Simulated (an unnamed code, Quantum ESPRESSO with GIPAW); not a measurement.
# YScO3: reducing one 45Sc shielding tensor by hand

A GIPAW calculation (PBEsol, plane-wave PAW, Quantum ESPRESSO with GIPAW in a patched development version; no macroscopic shape term) gives this shielding tensor, in ppm and Cartesian axes, for one Sc site of YScO3 (atom 3; ScO5; site symmetry -6m2):

```
    579.93        0.00        0.00
      0.00      579.93        0.00
      0.00        0.00      512.49
```

The cell is the P6_3/mmc form of a database entry, atoms relaxed, static and at 0 K.

**Task.** Find the isotropic shielding, the principal values, span and skew, and the reduced anisotropy and asymmetry.

1. The isotropic value is a third of the trace: (579.93 + 579.93 + 512.49) / 3 = 557.4 ppm.

2. Line positions depend to first order on the symmetric part alone, (σ + σᵀ)/2, which here differs from the tensor by rounding at most. Less the isotropic value it is

```
     22.48        0.00        0.00
      0.00       22.48        0.00
      0.00        0.00      -44.96
```

3. For this traceless matrix D, let p = tr(D²)/6 = 505.4 and q = det(D)/2 = -11360. With φ = arccos(q / p^(3/2)) / 3 = 60.00°, the eigenvalues are 2√p cos(φ + 120°·m): 22.5, 22.5 and -45.0. So σ11 = 512.5, σ22 = 579.9 and σ33 = 579.9 ppm.

4. Span Ω = σ33 − σ11 = 67.4 ppm. Skew κ = 3(σ_iso − σ22)/Ω = -1.00.

5. In the Haeberlen order, zz is the value farthest from σ_iso (512.5), yy the nearest (579.9). The reduced anisotropy is σ_zz − σ_iso = -45.0 ppm and η = (σ_yy − σ_xx)/(σ_zz − σ_iso) = 0.00. η = 0 and κ = ±1 follow from the axis through the site.

6. From the shielding alone, a static powder pattern of a rigid site is 67.4 ppm wide, with its peak 0.0 ppm from the most shielded edge; the quadrupolar coupling of this nucleus reshapes it and can swamp it.

Measured cost of this study's runs, whether or not they are used above (PBEsol, YScO3, 10 atoms, k-mesh 7×7×2, cutoff 60 Ry), all on 4 MPI ranks of Intel Xeon Platinum 8488C (Sapphire Rapids), shared host:

| program | run | wall time |
| --- | --- | --- |
| Quantum ESPRESSO's pw.x | SCF | 3.2 min |
| Quantum ESPRESSO's gipaw.x | NMR shieldings | 17 min |

Each time is that of one step. Some steps read the files of earlier runs, which need not all be listed here.

[Banner, clock, file and message-heading lines were taken out of the pw.x and gipaw.x logs.]

[Logs are printed without paths, hosts, clocks, repeated set-up lines and the standing remarks that a program may print on its own settings, such as how far it seeks lower states.]

[Hosts, paths, dates, database ids (printed as entryN), source tags and the programs' standing remarks are cut or masked in the printed files.]

[This study's Quantum ESPRESSO runs used a patched development version (8.0dev).]
